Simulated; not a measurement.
**Predicting a coupling of EuCd from a short series in isotropic strain**

One exchange coupling of EuCd was computed for several values of isotropic strain. Fit a simple law to all rows but one, and predict the row left out.

Calculated with an electronic-structure code; PBEsol with U = 6 eV on Eu f; plane-wave spin-polarised DFT, collinear, default PAW files, exchange couplings from one run's states.

## 1. The starting structure

It takes space group Pm-3m (No. 221, cubic). Conventional cell: a = 3.917 Å, b = 3.917 Å, c = 3.917 Å, α = 90.00°, β = 90.00°, γ = 90.00°. Nearest to Eu lie 8 Cd at 3.39 Å. Nearest to Cd lie 8 Eu at 3.39 Å. Farther neighbours are not listed.

## 2. The reference run

Input file input.yaml:

```yaml
crystal:
  lattice:
    - [3.91685441, 0.0, 0.0]
    - [0.0, 7.83370882, 0.0]
    - [0.0, 3.91685441, 3.91685441]
  atoms:
    - { symbol: Eu, position: [0.5, 0.0, 0.5], spin: 7.0 }
    - { symbol: Eu, position: [0.5, 0.5, 0.5], spin: -7.0 }
    - { symbol: Cd, position: [0.0, 0.0, 0.0] }
    - { symbol: Cd, position: [0.0, 0.5, 0.0] }
magnetization:
  spin_polarized: true
kpoints:
  mp_grid: { grid: [10, 5, 10] }
  band_path:
    path:
      - [0.0, 0.0, 0.0]
      - [0.0, -0.5, 0.0]
      - [0.0, -1.0, -0.5]
      - [0.0, 0.0, 0.0]
      - [-0.5, 0.0, 0.0]
      - [-0.5, -0.5, 0.0]
      - [-0.5, -1.0, -0.5]
    npoints: 11
hamiltonian:
  xc: pbesol
  hubbard:
    sites: [{ species: Eu, l: f, u_eff: 6.0 }]
    projectors: ortho-atomic
scf:
  occupations: { method: fermi_dirac, width: 0.1 }
  lower_state_search: "off"
output:
  write_bands: true
  eigenstates:
    nscf_kmesh: { grid: [10, 5, 10] }
    top_band: c111
    exchange_couplings: { magnetic: [{ species: Eu }] }
checkpoint:
  read: ground.run
```

On the command line:

```console
dft run input.yaml --threads 4 --pin off --max-ram 8192MiB --backend cpu --events-out ev --progress --plain --runs-dir out
```

Numbers of over 12 decimals in the logs are rounded to 6 here.

Log:

```text
Engine: dft, x86_64-unknown-linux-gnu
Pseudopotentials: kind: paw
Pseudopotential: Eu, paw, valence charge 17, recommended cutoff 420 eV (normal), Eu.paw
Pseudopotential: Cd, paw, valence charge 20, recommended cutoff 420 eV (normal), Cd.paw
Functional definition: PBEsol
  exchange = pbesol_x
  correlation = pbesol_c
Crystal: 4 atoms, lattice volume = 120.183 Å³
Basis set: ecut = 420 eV, 2369 PW (Γ)
[...]
k-point 1 ↑: bands = [... 33 lower, 9.2270, 9.2348, 10.9325, 11.7508, 12.1727, 12.2773, 12.9812, 14.6819, ... 12 higher]
  k-point 2 ↑: bands = [... 33 lower, 9.2344, 9.2428, 10.0849, 11.6945, 12.1351, 12.3656, 13.2480, 14.2023, ... 12 higher]
  k-point 71 ↓: bands = [... 33 lower, 9.2502, 9.2526, 10.2712, 10.4512, 11.2511, 11.8424, 13.5260, 13.7294, ... 12 higher]
Occupation matrices written to <dir>
[key lines of the parts left out:]
SCF converged after 2 iterations
Magnetization: -0.0000 μB (37.0000 up, 37.0000 down)
Free energy (F): -33697.869621 eV
Fermi energy:    11.270059 eV
```

Wall time 4.1 min (4 threads of Intel Xeon 6975P-C (Granite Rapids), shared host); peak memory 3.2 GiB; 16 min of CPU time.

The state is antiferromagnetic, the couplings are taken by the formula for constrained moments, and E = −Σ J_ij e_i·e_j over ordered pairs of unit vectors. The series follows the Eu–Eu pairs at 6.78 Å that are the strongest in this run. The other runs scale the cell and the atoms with it by 1 + ε, without relaxing, and converge the same order anew.

## 3. The series

| strain ε (%) | J (meV) | mean-field temperature (K) | largest moment (μB) | cheapest rotation on the mesh | gap |
| --- | --- | --- | --- | --- | --- |
| -4 | 1.015 | 126 | 6.98 | negative | none |
| -2 | 0.8908 | 105 | 6.99 | negative | none |
| 0 | 0.7905 | 90.6 | 7.01 | negative | none |
| +2 | ? | ? | ? | ? | ? |
| +4 | 0.6341 | 71.1 | 7.03 | negative | none |

The cheapest rotation is the lowest energy of a small turn of the moments; a negative one marks a state that is not the lowest by its couplings. Wanted: J at strain ε = +2 %.

## 4. The fit

J is a net of several terms, and no law is assured; as a first guess try a power of the distance, |J| ∝ d^(−n), a straight line of ln|J| against ln(1 + ε): ln|J| = a + b ln(1 + ε), with n = −b.

| x = ln(1 + ε) | y = ln\|J\| | x − x̄ | y − ȳ | fit |
| --- | --- | --- | --- | --- |
| -0.04082 | 0.01489 | -0.0354 | 0.213 | 0.009201 |
| -0.02020 | -0.1156 | -0.0148 | 0.0822 | -0.1115 |
| 0 | -0.2351 | 0.00545 | -0.0372 | -0.2298 |
| 0.03922 | -0.4555 | 0.0447 | -0.258 | -0.4593 |

With x̄ = -0.005451 and ȳ = -0.1978, least squares gives b = Σ(x − x̄)(y − ȳ)/Σ(x − x̄)² = -5.854 and a = ȳ − b x̄ = -0.2298. At x = 0.01980 the line gives y = -0.3457, so J = 0.708 meV.

## 5. Outcome

```
J predicted by the fit                     : 0.708 meV
J of the withheld run                      : 0.706 meV
mean-field temperature of the withheld run : 79.6 K
largest moment of the withheld run         : 7.02 μB
its cheapest rotation and gap              : negative, none
```

**Reading.** The fit predicts 0.708 meV, and the withheld run gave 0.706 meV: a miss of under 1 %. The line holds the rows used within 1 % of J. The mean exponent is n = 5.9; between neighbouring rows it runs from 5.6 to 6.3. In 5 of the 5 runs the program gave no Tyablikov temperature (state not lowest). In every row the state is not the lowest by its own couplings, so another order may lie lower. Where the cheapest rotation is negative the state is not the lowest by its own couplings, or nearly so, and the mean-field temperature can be that of another order; the fit is made on J alone.

**Limits.** Leaving out the upper third of the empty bands moves the rigid couplings by up to 6.2 % in these runs, a measure of how firm the rows are. Computed site moments are counted inside spheres whose size follows the cell. Atoms were strained with the cell and not relaxed. Couplings of f moments are uncertain: rigid ones can be several times the constrained ones, and both can miss. Temperatures are mean-field values for classical spins, which lie above the model's own transition. Against total energies, these couplings put the other orders at 14 meV («antiferro q=(0,0,1/2) +−», self-consistent 15), 13 meV («ferro +», self-consistent 18) and 20 meV («antiferro q=(1/2,1/2,1/2) +−», self-consistent 21) a magnetic atom above «antiferro q=(0,1/2,1/2) +−» (free energies at a smearing of 0.1 eV; pairs out to 11.1 Å, the last 1 Å of which moves the sums by up to 1.0e-4 meV; q in fractions of the reciprocal vectors of the smallest cell). The cell is a computed entry of a database, at its computed volume; whether it is the phase that this substance takes at low temperature was not checked, so the results belong to this structure alone. The program's own search for lower states was off in the run that this rests on. The 4f shell is half filled, so it carries no orbital moment to first order.

[Logs and program files are shortened in this print: banners, set-up blocks, solver, clock and traceback lines can be left out without a mark of their own.]

[Logs are printed without paths, hosts, clocks, repeated set-up lines and the standing remarks that a program may print on its own settings, such as how far it seeks lower states.]

[Hosts, paths, dates, database ids (printed as entryN), source tags and the programs' standing remarks are cut or masked in the printed files.]

[Where a cell is said to come from a database of computed structures, the database is the Materials Project.]
